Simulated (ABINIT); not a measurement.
# CdS (Hawleyite): Bethe-Salpeter spectra with ABINIT, part 2 of 3

Aim: follow the lowest exciton of CdS (Hawleyite) as the mesh is refined.

ABINIT 10.8.3; PBE and many-body steps on it, plane waves. Known limits of the many-body steps: not at the basis limit; no spin-orbit coupling; coarse k mesh; bindings not settled in the k mesh.

So far. Step 5 (Excitons): The lowest state lies at 1.735 eV, 0.219 eV under the direct gap. Step 6 (Triplet (no exchange term)): The lowest triplet lies at 1.715 eV; without spin-orbit coupling triplets are dark, so no spectrum is read.

## Step 7: Beyond Tamm-Dancoff

Level of this step: Bethe-Salpeter equation on PBE with a scissors shift, plane waves, norm-conserving pseudopotentials (ABINIT).

run.abi reads:

```
acell 3*1.0 Angstrom
rprim 
  -0.000000000000 2.958200000000 2.958200000000
  2.958200000000 -0.000000000000 2.958200000000
  2.958200000000 2.958200000000 -0.000000000000
ntypat 2
znucl 48 16
natom 2
typat 1 2
xred 
  0.000000000000 0.000000000000 0.000000000000
  0.250000000000 0.250000000000 0.250000000000
pp_dirpath "pseudos"
pseudos "Cd.upf, S.upf"
ecut 47
ngkpt 4 4 4
nshiftk 1
shiftk 0 0 0
kptopt 1
chksymbreak 0
istwfk *1
occopt 1
irdwfk 1
optdriver 99
bs_calctype 1
mbpt_sciss 0.903 eV
bs_loband 11
nband 15
bs_exchange_term 1
bs_coulomb_term 11
bs_coupling 1
bs_algorithm 1
bs_freq_mesh 0 6 0.05 eV
zcut 0.15 eV
ecuteps 4
ecutwfn 23.5
inclvkb 2
irdscr 1
indata_prefix "in"
outdata_prefix "out"
tmpdata_prefix "tmp"
```

The run is started by

```sh
> OMP_NUM_THREADS=1 mpirun -n 8 abinit run.abi > log
```

Numbers of over 12 decimals in the logs are rounded to 6 here.

What it wrote:

```text
.Version 10.8.3 of ABINIT. v10.8.2 released Aug 2026.

 Symmetries : space group F-4 3 m (#216); Bravais cF (face-center cubic)
[... echo of the input left out ...]
== DATASET  1 ==================================================================
-   mpi_nproc: 8, omp_nthreads: 1 (-1 if OMP is not activated)

--- !DatasetInfo
iteration_state: {dtset: 1, }
dimensions: {natom: 2, nkpt: 8, mband: 15, nsppol: 1, nspinor: 1, nspden: 1, mpw: 1924, }
cutoff_energies: {ecut:  23.5, pawecutdg:  -1.0, }
electrons: {nelect:   2.60000000E+01, charge:   0.00000000E+00, occopt:   1.00000000E+00, tsmear:   1.00000000E-02, }

 Exciton: Calculation of dielectric properties by solving the Bethe-Salpeter equation
 in frequency domain and reciprocal space on a transitions basis set.
 Based on a program developed by L. Reining, V. Olevano, F. Sottile,
 S. Albrecht, and G. Onida. Incorporated in ABINIT by M. Giantomassi.

.Using double precision arithmetic ; gwpc =  8

[... cell and pseudopotentials left out ...]
--------------------------------------------------------------------------------

 ==== K-mesh for the wavefunctions ====
 Number of points in the irreducible wedge :     8
[... list of points left out ...]
 Together with 24 symmetry operations and time-reversal symmetry
 yields    64 points in the full Brillouin Zone.

 ==== Q-mesh for the screening function ====
 Number of points in the irreducible wedge :     8
[... list of points left out ...]
 Together with 24 symmetry operations and time-reversal symmetry
 yields    64 points in the full Brillouin Zone.

 vcoul_init : cutoff-mode = AUXILIARY_FUNCTION
 q-points for optical limit:   1
     1)      0.000010    0.000020    0.000030
 setmesh: FFT mesh size selected  =    25x   25x   25
[...]
q = (  1.027344  0.000000  0.000000) [r.l.u.]
 q = (  0.000000  1.027344  0.000000) [r.l.u.]
 q = (  0.000000  0.000000  1.027344) [r.l.u.]
 q = (  0.000000  0.889706  0.889706) [r.l.u.]
 q = (  0.889706  0.000000  0.889706) [r.l.u.]
 q = (  0.889706  0.889706  0.000000) [r.l.u.]
 Number of electrons calculated from density =   25.9805; Expected =   26.0000
 average of density, n =  0.074360
 r_s =    1.4752
 omega_plasma =   26.3042 [eV]

. Writing resonant excitonic Hamiltonian on file out_BSR; file size=   0.00 [Gb].
. Writing coupling excitonic Hamiltonian on file out_BSC; file size=   0.00 [Gb].
. Direct diagonalization of the full excitonic Hamiltonian, Matrix size= 768
. Using LAPACK sequential version to solve FHv = ev with H positive definite.
 First excitonic eigenvalue:    1.73 [eV].
 Last  excitonic eigenvalue:   11.84 [eV].

 GW  direct gap       1.95  0.00 [eV]
 EXC direct gap       1.73  0.00 [eV]
 EXC binding energy   0.22  0.00 [eV]

 Excitonic eigenvalues up to the GW energy gap [eV]
385 (  1.73  0.00)
386 (  1.74  0.00)
387 (  1.74  0.00)

 Macroscopic dielectric function:
 omega [eV] <KS_RPA_nlf>  <GW_RPA_nlf>  <BSE>
   0.0000  11.4702   0.0000   7.9499   0.0000   8.9892   0.0000
   0.0500  11.4833   0.0852   7.9523   0.0150   8.9931   0.0241
   0.1000  11.5228   0.1726   7.9597   0.0302   9.0048   0.0484
[...]
0.4000  12.4112   0.8981   8.1126   0.1296   9.2504   0.2119
   0.4500  12.7010   1.0959   8.1579   0.1488   9.3240   0.2449

 Writing KS-RPA macroscopic dielectric function without local fields to file: out_RPA_NLF_MDF
 Writing GW-RPA macroscopic dielectric function without local fields to file: out_GW_NLF_MDF
 Writing EXC Macroscopic dielectric function to file: out_EXC_MDF

== END DATASET(S) ==============================================================
================================================================================

 -outvars: echo values of variables after computation  --------
           etotal      0.0000000000E+00
            nband          15
             nkpt           8
          spgroup         216
 [... the other variables as echoed above ...]

 Calculation completed.
```

It took 11 s on 8 MPI ranks of Intel Xeon Platinum 8559C (Emerald Rapids), shared host; peak memory 0.7 GiB; 85 s of CPU time.

This step gave:

* direct gap of the transition levels: 1.954 eV
* transitions in the window: 384
* lowest state: 1.73 eV
* binding of the lowest state below the direct gap: 0.2240 eV
* Coulomb term of one mesh cell: 0.2261 eV

The binding is 0.99 times the screened Coulomb term of one mesh cell (0.23 eV), so it is not shown settled.

The lowest state lies at 1.730 eV, 0.224 eV under the direct gap.

## Step 8: Model screening

run.abi: that of step 7 with these lines changed.

```diff
@@ -29,6 +29,6 @@
 bs_exchange_term 1
-bs_coulomb_term 11
-bs_coupling 1
-bs_algorithm 1
-bs_freq_mesh 0 6 0.05 eV
+bs_coulomb_term 21
+bs_coupling 0
+bs_algorithm 2
+bs_freq_mesh 0 8 0.05 eV
 zcut 0.15 eV
@@ -37,3 +37,6 @@
 inclvkb 2
-irdscr 1
+mdf_epsinf 12.13
+irdden 1
+bs_haydock_niter 300
+bs_haydock_tol -0.02 0
 indata_prefix "in"
```

What it wrote:

```text
.Version 10.8.3 of ABINIT. v10.8.2 released Aug 2026.

 Symmetries : space group F-4 3 m (#216); Bravais cF (face-center cubic)
[... echo of the input left out ...]
== DATASET  1 ==================================================================
-   mpi_nproc: 8, omp_nthreads: 1 (-1 if OMP is not activated)

--- !DatasetInfo
iteration_state: {dtset: 1, }
dimensions: {natom: 2, nkpt: 8, mband: 15, nsppol: 1, nspinor: 1, nspden: 1, mpw: 1924, }
cutoff_energies: {ecut:  23.5, pawecutdg:  -1.0, }
[...]
0.0500  11.4833   0.0852   7.9523   0.0150   8.7637   0.0221
   0.1000  11.5228   0.1726   7.9597   0.0302   8.7745   0.0445
[...]
0.4000  12.4112   0.8981   8.1126   0.1296   9.0004   0.1947
   0.4500  12.7010   1.0959   8.1579   0.1488   9.0681   0.2250

== END DATASET(S) ==============================================================
================================================================================

 -outvars: echo values of variables after computation  --------
           etotal      0.0000000000E+00
            nband          15
             nkpt           8
          spgroup         216
 [... the other variables as echoed above ...]

 Calculation completed.
```

The job ended after 5.8 s (8 MPI ranks; peak memory 0.68 GiB; 45 s of CPU time).

Numbers from this step:

```yaml
direct_gap_of_the_transition_levels: 1.954 eV
transitions_in_the_window: 384
coulomb_term_of_one_mesh_cell: 0.2261 eV
```

Mean over the three Cartesian directions of q; broadening 0.15 eV; transition window only. Limits: finite bands, cutoff and mesh; no spin-orbit coupling; coarse k mesh; exciton not shown settled in the k mesh. Table of ε₂ by photon energy; read off at these points:

```csv
photon energy (eV),BSE,no electron-hole interaction,"Kohn-Sham, no shift"
0.00,0,0,0
0.20,0.0906,0.0612,0.363
0.40,0.195,0.130,0.898
0.60,0.332,0.215,2.04
0.80,0.540,0.332,5.63
1.00,0.903,0.514,19.4
1.05,1.04,0.577,21.8
1.20,1.67,0.836,11.0
1.40,3.79,1.51,3.48
1.60,12.3,3.35,1.65
1.75,23.5,7.67,1.15
1.80,20.6,10.6,1.06
1.95,8.20,21.8,0.884
2.00,6.09,20.1,0.857
2.20,2.47,6.06,0.866
2.40,1.42,2.39,1.09
2.60,1.06,1.35,1.77
2.80,0.988,0.977,4.10
3.00,1.16,0.881,13.0
3.20,1.75,0.980,7.86
3.40,3.66,1.37,4.24
3.60,11.7,2.55,7.21
3.70,16.7,4.06,6.45
3.80,11.8,7.29,3.91
4.00,4.57,13.3,2.04
4.20,5.29,5.06,2.19
4.30,7.21,4.26,3.02
4.40,5.85,5.08,4.32
4.60,2.43,6.55,3.86
4.80,1.98,2.62,7.22
5.00,3.45,1.94,6.03
5.20,4.12,3.00,8.00
5.40,5.06,4.29,17.4
5.55,7.49,4.12,9.72
5.60,6.72,4.77,8.18
5.80,5.43,7.76,7.55
6.00,12.6,5.93,5.33
6.05,14.1,6.59,4.84
6.20,8.69,13.1,2.82
6.30,5.90,17.4,2.31
6.40,5.64,12.5,2.41
6.60,4.84,7.62,3.89
6.80,3.52,6.02,4.08
7.00,1.92,4.13,3.55
7.20,2.40,2.33,5.93
7.40,3.09,3.07,4.92
7.60,3.10,4.02,3.46
7.80,3.17,3.90,2.79
```

## Step 9: Empty states on the mesh, 6×6×6 mesh, 27 bands

This step: DFT, PBE, plane waves, norm-conserving pseudopotentials.

run.abi reads:

```
acell 3*1.0 Angstrom
rprim 
  -0.000000000000 2.958200000000 2.958200000000
  2.958200000000 -0.000000000000 2.958200000000
  2.958200000000 2.958200000000 -0.000000000000
ntypat 2
znucl 48 16
natom 2
typat 1 2
xred 
  0.000000000000 0.000000000000 0.000000000000
  0.250000000000 0.250000000000 0.250000000000
pp_dirpath "pseudos"
pseudos "Cd.upf, S.upf"
ecut 47
ngkpt 6 6 6
nshiftk 1
shiftk 0.11 0.21 0.31
kptopt 3
chksymbreak 0
iscf -2
irdden 1
istwfk *1
nband 27
nbdbuf 4
tolwfr 1e-09
nstep 60
prtvol 0
indata_prefix "in"
outdata_prefix "out"
tmpdata_prefix "tmp"
```

What it wrote:

```text
.Version 10.8.3 of ABINIT. v10.8.2 released Aug 2026.

 Symmetries : space group F-4 3 m (#216); Bravais cF (face-center cubic)
[... echo of the input left out ...]
== DATASET  1 ==================================================================
-   mpi_nproc: 8, omp_nthreads: 1 (-1 if OMP is not activated)

--- !DatasetInfo
iteration_state: {dtset: 1, }
dimensions: {natom: 2, nkpt: 216, mband: 27, nsppol: 1, nspinor: 1, nspden: 1, mpw: 5402, }
cutoff_energies: {ecut:  47.0, pawecutdg:  -1.0, }
[...]
-0.12027   -0.12020    0.13600    0.14166    0.14226    0.18811    0.38064    0.38403
   0.38452    0.55144    0.55766    0.55954    0.62542    0.62915    0.63481    0.71644
   0.94651    0.95443    0.96736
 prteigrs : prtvol=0 or 1, do not print more k-points.

== END DATASET(S) ==============================================================
================================================================================

 -outvars: echo values of variables after computation  --------
            nband          27
             nkpt         216
          spgroup         216
 [... the other variables as echoed above ...]

 Calculation completed.
```

It took 1.7 min on 8 MPI ranks; peak memory 1.1 GiB; 14 min of CPU time.

Numbers from this step:

- gap: 1.248 eV
- k of the valence top: 0.0183, 0.035, 0.0517
- k of the conduction bottom: 0.0183, 0.035, 0.0517
- least direct gap: 1.248 eV
- k points computed: 216
- lowest point of the top converged band, above the valence top: 13.40 eV

On this mesh the gap is 1.248 eV.

## Step 10: Denser, shifted k mesh (6×6×6)

This step: Bethe-Salpeter equation on PBE with a scissors shift, plane waves, norm-conserving pseudopotentials.

run.abi: that of step 9 with these lines changed.

```diff
@@ -20,10 +20,23 @@
 chksymbreak 0
-iscf -2
+istwfk *1
+occopt 1
+irdwfk 1
+optdriver 99
+bs_calctype 1
+mbpt_sciss 0.903 eV
+bs_loband 11
+nband 15
+bs_exchange_term 1
+bs_coulomb_term 21
+bs_coupling 0
+bs_algorithm 2
+bs_freq_mesh 0 8 0.05 eV
+zcut 0.15 eV
+ecuteps 3
+ecutwfn 23.5
+inclvkb 2
+mdf_epsinf 12.13
 irdden 1
-istwfk *1
-nband 27
-nbdbuf 4
-tolwfr 1e-09
-nstep 60
-prtvol 0
+bs_haydock_niter 300
+bs_haydock_tol -0.02 0
 indata_prefix "in"
```

What it wrote:

```text
.Version 10.8.3 of ABINIT. v10.8.2 released Aug 2026.

 Symmetries : space group F-4 3 m (#216); Bravais cF (face-center cubic)
[... echo of the input left out ...]
== DATASET  1 ==================================================================
-   mpi_nproc: 8, omp_nthreads: 1 (-1 if OMP is not activated)

--- !DatasetInfo
iteration_state: {dtset: 1, }
dimensions: {natom: 2, nkpt: 216, mband: 15, nsppol: 1, nspinor: 1, nspden: 1, mpw: 1918, }
cutoff_energies: {ecut:  23.5, pawecutdg:  -1.0, }
[...]
0.0500   5.6542   0.0103   4.6828   0.0032   5.0265   0.0044
   0.1000   5.6592   0.0207   4.6844   0.0064   5.0287   0.0087
[...]
0.4000   5.7648   0.0946   4.7167   0.0266   5.0726   0.0365
   0.4500   5.7971   0.1108   4.7261   0.0303   5.0854   0.0415

== END DATASET(S) ==============================================================
================================================================================

 -outvars: echo values of variables after computation  --------
           etotal      0.0000000000E+00
            nband          15
             nkpt         216
          spgroup         216
 [... the other variables as echoed above ...]

 Calculation completed.
```

Elapsed: 50 s, on 8 MPI ranks; peak memory 3.4 GiB; 6.5 min of CPU time.

Numbers from this step:

```
direct gap of the transition levels : 2.150 eV
transitions in the window           : 1296
Coulomb term of one mesh cell       : 0.1507 eV
```

The ε₂ has structure finer than the step of the table below, so its rows give means over 0.25 eV, whole bins alone (the curve runs from 0 to 7.95 eV). Peaks (eV: height): BSE 2.000: 3.21, 3.350: 3.87, 4.300: 6.73, 5.150: 5.57, 6.300: 6.85; no electron-hole interaction 2.150: 2.74, 4.550: 5.39, 5.700: 5.64, 6.500: 8.55; Kohn-Sham, no shift 1.250: 2.73, 3.650: 5.38, 4.800: 5.63, 5.600: 8.55.

Mean over the three Cartesian directions of q; broadening 0.15 eV; transition window only. Limits: finite bands, cutoff and mesh; no spin-orbit coupling; exciton not shown settled in the k mesh. ε₂ against photon energy; means over each step:

```csv
photon energy (eV),BSE,no electron-hole interaction,"Kohn-Sham, no shift"
0.25,0.0218,0.0160,0.0533
0.50,0.0461,0.0335,0.128
0.75,0.0765,0.0545,0.282
1.00,0.120,0.0828,0.851
1.25,0.195,0.127,2.33
1.50,0.366,0.210,1.35
1.75,1.01,0.439,0.800
2.00,2.75,1.47,1.57
2.25,1.67,2.24,2.24
2.50,1.03,0.990,2.68
2.75,2.08,0.954,2.72
3.00,2.97,2.01,2.17
3.25,3.54,2.33,3.28
3.50,3.40,2.89,4.79
3.75,2.89,2.40,4.87
4.00,4.65,2.43,3.84
4.25,6.40,3.92,4.37
4.50,5.52,5.14,5.18
4.75,4.33,4.37,5.44
5.00,5.02,3.88,4.90
5.25,5.44,4.80,4.87
5.50,5.18,5.25,7.34
5.75,4.30,5.42,7.55
6.00,4.69,4.66,6.55
6.25,6.41,5.54,6.43
6.50,5.50,8.08,6.08
6.75,4.77,6.92,5.52
7.00,4.74,6.50,5.60
7.25,4.59,6.38,4.12
7.50,4.37,5.79,3.45
7.75,4.90,5.62,3.12
```

## Step 11: Empty states on the mesh, 8×8×8 mesh, 27 bands

This step: DFT, PBE, plane waves, norm-conserving pseudopotentials.

run.abi reads:

```
acell 3*1.0 Angstrom
rprim 
  -0.000000000000 2.958200000000 2.958200000000
  2.958200000000 -0.000000000000 2.958200000000
  2.958200000000 2.958200000000 -0.000000000000
ntypat 2
znucl 48 16
natom 2
typat 1 2
xred 
  0.000000000000 0.000000000000 0.000000000000
  0.250000000000 0.250000000000 0.250000000000
pp_dirpath "pseudos"
pseudos "Cd.upf, S.upf"
ecut 47
ngkpt 8 8 8
nshiftk 1
shiftk 0.11 0.21 0.31
kptopt 3
chksymbreak 0
iscf -2
irdden 1
istwfk *1
nband 27
nbdbuf 4
tolwfr 1e-09
nstep 60
prtvol 0
indata_prefix "in"
outdata_prefix "out"
tmpdata_prefix "tmp"
```

What it wrote:

```text
.Version 10.8.3 of ABINIT. v10.8.2 released Aug 2026.

 Symmetries : space group F-4 3 m (#216); Bravais cF (face-center cubic)
[... echo of the input left out ...]
== DATASET  1 ==================================================================
-   mpi_nproc: 8, omp_nthreads: 1 (-1 if OMP is not activated)

--- !DatasetInfo
iteration_state: {dtset: 1, }
dimensions: {natom: 2, nkpt: 512, mband: 27, nsppol: 1, nspinor: 1, nspden: 1, mpw: 5404, }
cutoff_energies: {ecut:  47.0, pawecutdg:  -1.0, }
[...]
-0.12025   -0.12021    0.13873    0.14216    0.14249    0.18544    0.38165    0.38358
   0.38386    0.55444    0.55745    0.55825    0.62612    0.62829    0.63165    0.71277
   0.95273    0.95334    0.95905
 prteigrs : prtvol=0 or 1, do not print more k-points.

== END DATASET(S) ==============================================================
================================================================================

 -outvars: echo values of variables after computation  --------
            nband          27
             nkpt         512
          spgroup         216
 [... the other variables as echoed above ...]

 Calculation completed.
```

Elapsed: 3.9 min, on 8 MPI ranks; peak memory 1.8 GiB.

This step gave:

```yaml
gap: 1.169 eV
k_of_the_valence_top: 0.0138, 0.0263, 0.0388
k_of_the_conduction_bottom: 0.0138, 0.0263, 0.0388
least_direct_gap: 1.169 eV
k_points_computed: 512
lowest_point_of_the_top_converged_band_above_the_valence_top: 13.31 eV
```

On this mesh the gap is 1.169 eV.

## Step 12: Denser, shifted k mesh (8×8×8)

This step: Bethe-Salpeter equation on PBE with a scissors shift, plane waves, norm-conserving pseudopotentials.

run.abi: that of step 11 with these lines changed.

```diff
@@ -20,10 +20,23 @@
 chksymbreak 0
-iscf -2
+istwfk *1
+occopt 1
+irdwfk 1
+optdriver 99
+bs_calctype 1
+mbpt_sciss 0.903 eV
+bs_loband 11
+nband 15
+bs_exchange_term 1
+bs_coulomb_term 21
+bs_coupling 0
+bs_algorithm 2
+bs_freq_mesh 0 8 0.05 eV
+zcut 0.15 eV
+ecuteps 3
+ecutwfn 23.5
+inclvkb 2
+mdf_epsinf 12.13
 irdden 1
-istwfk *1
-nband 27
-nbdbuf 4
-tolwfr 1e-09
-nstep 60
-prtvol 0
+bs_haydock_niter 300
+bs_haydock_tol -0.02 0
 indata_prefix "in"
```

What it wrote:

```text
.Version 10.8.3 of ABINIT. v10.8.2 released Aug 2026.

 Symmetries : space group F-4 3 m (#216); Bravais cF (face-center cubic)
[... echo of the input left out ...]
== DATASET  1 ==================================================================
-   mpi_nproc: 8, omp_nthreads: 1 (-1 if OMP is not activated)

--- !DatasetInfo
iteration_state: {dtset: 1, }
dimensions: {natom: 2, nkpt: 512, mband: 15, nsppol: 1, nspinor: 1, nspden: 1, mpw: 1917, }
cutoff_energies: {ecut:  23.5, pawecutdg:  -1.0, }
[...]
0.0500   5.4487   0.0088   4.5556   0.0029   4.8765   0.0038
   0.1000   5.4530   0.0176   4.5570   0.0057   4.8784   0.0077
[...]
0.4000   5.5427   0.0803   4.5858   0.0237   4.9170   0.0319
   0.4500   5.5701   0.0941   4.5942   0.0269   4.9282   0.0363

== END DATASET(S) ==============================================================
================================================================================

 -outvars: echo values of variables after computation  --------
           etotal      0.0000000000E+00
            nband          15
             nkpt         512
          spgroup         216
 [... the other variables as echoed above ...]

 Calculation completed.
```

Run time: 3.5 min. Hardware: 8 MPI ranks; peak memory 7.4 GiB.

This step gave:

- direct gap of the transition levels: 2.071 eV
- transitions in the window: 3072
- Coulomb term of one mesh cell: 0.1131 eV

(Continued in part 3 of 3.)

[Paths, hosts, dates, memory and timing lines, banners, echoed tables and standing remarks are left out of the program output.]

[Logs are printed without paths, hosts, clocks, repeated set-up lines and the standing remarks that a program may print on its own settings, such as how far it seeks lower states.]

[Runs of the session that timed out or met a known fault of the program may be left out.]

[Hosts, paths, dates, database ids (printed as entryN), source tags and the programs' standing remarks are cut or masked in the printed files.]

[G0W0 gaps are taken among the corrected bands and points alone; a level outside them can change the order at an edge.]

[Where the unnamed code stands beside ABINIT at settings called matched, ABINIT's density can come from a denser mesh and the files from another edition; pairs whose starting gaps differed by over 0.03 eV were left out, so agreement reads better than it is.]
